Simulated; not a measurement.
## Te2Mo (model structure): what the settings do to the optical spectrum

How far do the settings move the optical read-outs of Te2Mo (model structure)? The cell was made here by substitution or stacking, whether or not such a phase is known.

Calculated with an electronic-structure code; DFT, PBE, plane-wave PAW, default files, scalar-relativistic, independent-particle optical response without local fields.

### Step 1. The starting structure

The cell holds 3 atoms: 2 Te and 1 Mo. Its edges and angles: a = 3.502 Å, b = 3.502 Å, c = 30.855 Å, α = 90.0°, β = 90.0°, γ = 120.0°. All W replaced by Mo in a single layer of Te2W. Vacuum lies along c. The height across the vacuum is the one that the program set for its solve, not the one typed.

### Step 2. Relaxation

The structure was built or cut out here, so it is relaxed before any spectrum is computed.

This step: DFT, PBE, plane-wave PAW, default files, scalar-relativistic, relaxation.

The input, input.yaml:

```yaml
crystal:
  lattice:
    - [3.50206483, 0.0, 0.0]
    - [-1.75103241, 3.03287711, 0.0]
    - [0.0, 0.0, 19.58657358]
  atoms:
    - { symbol: Te, position: [0.0, 0.0, 0.59005189] }
    - { symbol: Te, position: [0.0, 0.0, 0.40994811] }
    - { symbol: Mo, position: [0.66666667, 0.33333333, 0.5] }
  periodic: [true, true, false]
kpoints:
  mp_grid: { grid: [9, 9, 1] }
scf:
  occupations: { method: fermi_dirac, width: 0.05 }
hamiltonian:
  xc: pbe
  pseudopotentials: { kind: paw }
output:
  forces: true
  stress: true
relax:
  f_tol: 0.02
  max_steps: 50
  cell: {}
```

Launch:

```console
dft run input.yaml --threads 4 --pin off --max-ram 8192MiB --backend cpu --events-out ev --progress --plain --runs-dir out
```

Numbers of over 12 decimals in the logs are rounded to 6 here.

The program printed:

```text
[...]
cell:  # Å, volume = 337.7944 Å³
    - [3.555466, -2.9307698456474147e-9, 0.0]
    - [-1.777733, 3.079124, 0.0]
    - [0.0, 0.0, 30.855232]
  atoms:
    - { symbol: Te, position: [-8.635067971604496e-17, 6.167905696957429e-17, 0.375973] }
    - { symbol: Te, position: [-8.635067971604496e-17, 6.167905696957429e-17, 0.258816] }
    - { symbol: Mo, position: [0.666667, 0.333333, 0.317395] }
[key lines of the parts left out:]
SCF converged after 7 iterations
Free energy (F): -18916.729457 eV
Fermi energy:    -4.330547 eV
P = ½ c Tr σ = -0.0080 N/m
```

Elapsed: 12 s, on 4 threads of Intel Xeon Platinum 8375C at 2.90GHz (Ice Lake), shared host; peak memory 0.67 GiB; 39 s of CPU time.

With the open boundary the program solves in a cell lengthened to 30.9 Å along the normal; volumes below are of that cell.

Step by step:

| step | energy less that of the first step (eV) | largest force component (eV/Å) | volume (Å³) |
| --- | --- | --- | --- |
| 1 | 0.0000 | 0.9339 | 327.72 |
| 2 | 0.1708 | 1.5713 | 334.46 |
| 3 | -0.0712 | 0.1706 | 338.80 |
| 4 | -0.0737 | 0.0045 | 337.79 |
| 5* | -0.0741 | 0.0044 | 337.79 |

Relaxation steps marked * repeat the geometry before them on a plane-wave basis chosen anew for their cell, so energy and pressure can jump there. Relaxation step 2 was tried and not accepted.

The run keeps the 12 symmetry operations that it works with, so distortions that break them were not tested.

| cell as run | before | after | change |
| --- | --- | --- | --- |
| a (Å) | 3.502 | 3.555 | +1.5 % |
| b (Å) | 3.502 | 3.555 | +1.5 % |

The atoms that moved most (Å, along periodic axes as changes of fractional coordinates times the final cell, across vacuum about the mean position):

| atom | dx | dy | dz | length |
| --- | --- | --- | --- | --- |
| Te2 | 0.000 | 0.000 | -0.044 | 0.044 |
| Te1 | 0.000 | 0.000 | 0.044 | 0.044 |

The relaxed structure:

```cif
data_structure
_symmetry_space_group_name_H-M 'P 1'
_symmetry_Int_Tables_number 1
_cell_length_a 3.5555
_cell_length_b 3.5555
_cell_length_c 30.8552
_cell_angle_alpha 90.000
_cell_angle_beta 90.000
_cell_angle_gamma 120.000
_cell_volume 337.79
loop_
_atom_site_label
_atom_site_type_symbol
_atom_site_fract_x
_atom_site_fract_y
_atom_site_fract_z
_atom_site_occupancy
Te1 Te 0.00000 0.00000 0.37597 1
Te2 Te 0.00000 0.00000 0.25882 1
Mo3 Mo 0.66667 0.33333 0.31739 1
```

The relaxation ends with a largest force component of 0.0044 eV/Å.

### Step 3. Spectrum

The spectrum is a sum over vertical transitions between filled and empty bands at the fixed density, so many empty bands are needed.

This step: DFT, PBE, plane-wave PAW, default files, scalar-relativistic, independent-particle optical response without local fields.

The input, input.yaml:

```yaml
crystal:
  lattice:
    - [3.5554659682, -2.9e-09, 0.0]
    - [-1.7777329816, 3.0791238522, 0.0]
    - [0.0, 0.0, 18.61]
  atoms:
    - { symbol: Te, position: [0.0, 0.0, 0.5971223416] }
    - { symbol: Te, position: [0.0, 0.0, 0.4028776584] }
    - { symbol: Mo, position: [0.6666666667, 0.3333333333, 0.5] }
kpoints:
  mp_grid: { grid: [9, 9, 1] }
scf:
  occupations: { method: fixed }
hamiltonian:
  xc: pbe
  pseudopotentials: { kind: paw }
output:
  optics:
    e_range: [0, 12]
    de: 0.05
    sigma: 0.1
    nscf_kmesh: { grid: [15, 15, 1] }
    bands: { spectra_wanted_up_to: 12 }
```

The program printed:

```text
[...]
Crystal: 3 atoms, lattice volume = 203.737 Å³
Basis set: ecut = 420 eV, 3945 PW (Γ)
Bands: 28, of which v1, the nominal top of the filled ones, is band 23 counted from 1 (22 counted from 0)
[...]
k-points: 12 of 81 (time reversal used)
[...]
SCF 1 converged in 10 iterations: F = -18916.729527 eV  dr2 = 6.35e-12
[...]
SCF converged after 10 iterations
Free energy (F): -18916.729527 eV
[...]
Fermi energy:    1.452555 eV
[...]
(head of the table of spectra)
# eps_inf(xx yy zz) = 8.407315 8.407315 4.467366
# eps_inf_bands = all
# eps_inf_summed_bands(xx yy zz) = 8.352350 8.352350 4.415549
# eps_inf_completed(xx yy zz) = 8.407315 8.407315 4.467366
# k_sum = mesh_cells
# eps2_relative_error = 0.0012
# eps_inf_relative_error = 0.0038
# f_sum_n_eff(xx yy zz) = 24.299634 24.299634 24.640652 of n_electrons = 46.000000
# f_sum_n_eff_momentum_only(xx yy zz) = 17.984826 17.984826 18.119162
# n_bands = 58
# n_bands_set_by = photon_energy
# valid_up_to_ev = 16.551342
# evaluated_top_ev = 80.650000
# all_electron_strengths = true
# band_completion = completed
# lanczos_steps = 9
# wanted_up_to_ev = 12.000000
# change_inside_cells = 0.0007 (estimated)
```

Elapsed: 18 s, on 4 threads; peak memory 1.2 GiB; 70 s of CPU time.

Numbers from this step:

| Quantity | Value |
| --- | --- |
| static polarisability along x | 10.97 Å |
| onset (0.5 % absorbance, or the direct gap if higher) | 1.077 eV |
| strongest absorbance peak | 4.893 eV |
| peak absorbance | 24.60 % |
| least direct gap on the mesh | 1.077 eV |
| bands summed | 58 |
| spectra valid up to | 16.55 eV |
| program's estimate of the k-sum error in Im epsilon | 0.12 % |
| electrons in the f-sum | 24.30 |

The absorbance of the free sheet, E ∥ x or y has structure finer than the step of the table below, so its rows give means over 0.25 eV, whole bins alone (the curve runs from 0 to 12 eV). Peaks (eV: height): 1.750: 18.8, 2.950: 22.4, 3.550: 22.6, 4.900: 24.6, 6.850: 8.29, 7.850: 14.8, 8.450: 21.6.

Table of absorbance of the free sheet, E ∥ x or y by photon energy; means over each step:

photon energy (eV), absorbance of the free sheet, E ∥ x or y (%) and a bar:
```
     0.75        0.0 
     1.00        1.0 #
     1.25        4.1 ######
     1.50        6.2 #########
     1.75       15.7 ######################
     2.00        9.7 ##############
     2.25       10.5 ###############
     2.50       11.8 ################
     2.75       20.3 ############################
     3.00       21.5 ##############################
     3.25       19.1 ###########################
     3.50       20.6 #############################
     3.75       17.2 ########################
     4.00       15.5 ######################
     4.25       14.6 ####################
     4.50       18.8 ##########################
     4.75       20.7 #############################
     5.00       20.4 ############################
     5.25       10.3 ##############
     5.50        6.9 ##########
     5.75        6.5 #########
     6.00        6.7 #########
     6.25        5.6 ########
     6.50        6.3 #########
     6.75        7.6 ###########
     7.00        5.8 ########
     7.25        5.8 ########
     7.50        8.8 ############
     7.75       12.8 ##################
     8.00       12.6 ##################
     8.25       16.9 ########################
     8.50       20.5 #############################
     8.75       17.4 ########################
     9.00       15.5 ######################
     9.25       12.9 ##################
     9.50       12.7 ##################
     9.75       10.9 ###############
    10.00       10.0 ##############
    10.25        8.3 ############
    10.50        8.3 ############
    10.75        9.0 #############
    11.00        8.9 ############
    11.25        7.6 ###########
    11.50        6.3 #########
    11.75        6.6 #########
```

### Step 4. Biaxial strain, x -2.0 %, y -2.0 %

Deforming the cell changes overlaps and with them gaps and oscillator strengths.

Edit input.yaml of step 3 so:

```diff
@@ -2,4 +2,4 @@
   lattice:
-    - [3.5554659682, -2.9e-09, 0.0]
-    - [-1.7777329816, 3.0791238522, 0.0]
+    - [3.4843566488, -2.9e-09, 0.0]
+    - [-1.7421783219, 3.0175413752, 0.0]
     - [0.0, 0.0, 18.61]
```

The program printed:

```text
[...]
Crystal: 3 atoms, lattice volume = 195.669 Å³
Basis set: ecut = 420 eV, 3789 PW (Γ)
Bands: 28, of which v1, the nominal top of the filled ones, is band 23 counted from 1 (22 counted from 0)
[...]
k-points: 12 of 81 (time reversal used)
[...]
SCF 1 converged in 10 iterations: F = -18916.690638 eV  dr2 = 8.46e-12
[...]
SCF converged after 10 iterations
Free energy (F): -18916.690638 eV
[...]
Fermi energy:    1.735067 eV
[...]
(head of the table of spectra)
# eps_inf(xx yy zz) = 8.263224 8.263224 4.527925
# eps_inf_bands = all
# eps_inf_summed_bands(xx yy zz) = 8.206843 8.206843 4.474480
# eps_inf_completed(xx yy zz) = 8.263224 8.263224 4.527925
# k_sum = mesh_cells
# eps2_relative_error = 0.0014
# eps_inf_relative_error = 0.0038
# f_sum_n_eff(xx yy zz) = 24.387952 24.387952 24.716659 of n_electrons = 46.000000
# f_sum_n_eff_momentum_only(xx yy zz) = 18.028881 18.028881 18.162700
# n_bands = 57
# n_bands_set_by = photon_energy
# valid_up_to_ev = 16.330672
# evaluated_top_ev = 80.850000
# all_electron_strengths = true
# band_completion = completed
# lanczos_steps = 9
# wanted_up_to_ev = 12.000000
# change_inside_cells = 0.0007 (estimated)
```

Elapsed: 18 s, on 4 threads; peak memory 1.1 GiB; 68 s of CPU time.

Read-outs, printed or worked out from the files:

```
static polarisability along x                         : 10.76 Å
onset (0.5 % absorbance, or the direct gap if higher) : 1.222 eV
strongest absorbance peak                             : 3.663 eV
peak absorbance                                       : 24.59 %
least direct gap on the mesh                          : 1.222 eV
bands summed                                          : 57
spectra valid up to                                   : 16.33 eV
program's estimate of the k-sum error in Im epsilon   : 0.14 %
electrons in the f-sum                                : 24.39
```

The atoms keep their fractional positions in the strained cell; they aren't relaxed.

The absorbance of the free sheet has structure finer than the step of the table below, so its rows give means over 0.25 eV, whole bins alone (the curve runs from 0 to 12 eV). Peaks (eV: height): base run 1.750: 18.8, 2.950: 22.4, 3.550: 22.6, 4.900: 24.6, 6.850: 8.29, 7.850: 14.8, 8.450: 21.6; biaxial strain, x -2.0 %, y -2.0 % 1.800: 23.2, 3.650: 24.5, 5.000: 23.2, 7.800: 14.7, 8.500: 20.0.

The runs together. The absorbance of the free sheet by photon energy; means over each step:

| photon energy (eV) | base run (%) | biaxial strain, x -2.0 %, y -2.0 % (%) |
| --- | --- | --- |
| 0.75 | 0.00158 | 0 |
| 1.00 | 1.04 | 0.0664 |
| 1.25 | 4.13 | 2.66 |
| 1.50 | 6.17 | 5.64 |
| 1.75 | 15.7 | 18.7 |
| 2.00 | 9.74 | 9.16 |
| 2.25 | 10.5 | 7.26 |
| 2.50 | 11.8 | 10.5 |
| 2.75 | 20.3 | 16.7 |
| 3.00 | 21.5 | 21.2 |
| 3.25 | 19.1 | 22.0 |
| 3.50 | 20.6 | 21.3 |
| 3.75 | 17.2 | 21.1 |
| 4.00 | 15.5 | 15.0 |
| 4.25 | 14.6 | 16.3 |
| 4.50 | 18.8 | 18.7 |
| 4.75 | 20.7 | 19.0 |
| 5.00 | 20.4 | 22.1 |
| 5.25 | 10.3 | 17.8 |
| 5.50 | 6.92 | 10.1 |
| 5.75 | 6.51 | 6.70 |
| 6.00 | 6.74 | 7.34 |
| 6.25 | 5.57 | 6.92 |
| 6.50 | 6.32 | 7.38 |
| 6.75 | 7.60 | 7.72 |
| 7.00 | 5.77 | 6.68 |
| 7.25 | 5.84 | 5.43 |
| 7.50 | 8.75 | 7.22 |
| 7.75 | 12.8 | 13.1 |
| 8.00 | 12.6 | 11.6 |
| 8.25 | 16.9 | 15.5 |
| 8.50 | 20.5 | 19.7 |
| 8.75 | 17.4 | 19.4 |
| 9.00 | 15.5 | 17.5 |
| 9.25 | 12.9 | 13.6 |
| 9.50 | 12.7 | 13.8 |
| 9.75 | 10.9 | 12.5 |
| 10.00 | 9.97 | 11.5 |
| 10.25 | 8.35 | 8.70 |
| 10.50 | 8.29 | 7.74 |
| 10.75 | 9.04 | 8.02 |
| 11.00 | 8.95 | 8.70 |
| 11.25 | 7.61 | 8.44 |
| 11.50 | 6.34 | 7.81 |
| 11.75 | 6.60 | 6.55 |

The static polarisability goes from 11.0 to 10.8 Å, the least direct gap goes from 1.08 to 1.22 eV, the onset goes from 1.08 to 1.22 eV and the strongest peak, at 4.89 eV before, now lies at 3.66 eV (another peak of like height takes the lead), at about the same cost.

### Step 5. Summary of results

| Quantity | Value |
| --- | --- |
| static polarisability along x | 11.0 Å |
| onset (0.5 % absorbance, or the direct gap if higher) | 1.08 eV |
| strongest absorbance peak | 4.89 eV |
| peak absorbance | 24.6 % |

In words: The static polarisability moves in “biaxial strain, x -2.0 %, y -2.0 %” (-2 %). Lines 0.1 eV wide carry a tail of absorption under the direct gap, past the threshold already at 0.99 eV. Excitons and phonon-assisted transitions are missing, and so are local fields; PBE gaps are as a rule too small, which pulls the onset down and the polarisability up. In the base run ε includes the program's bounded estimate of what the bands above those summed add. Spin-orbit coupling is left out although heavy atoms are present. In the base run the cell is 18.6 Å high, and the in-plane polarisability is (ε − 1) times that height over 4π; a run in another cell uses its own height.

[Logs are printed without paths, hosts, clocks, repeated set-up lines and the standing remarks that a program may print on its own settings, such as how far it seeks lower states.]

[Hosts, paths, dates, database ids (printed as entryN), source tags and the programs' standing remarks are cut or masked in the printed files.]
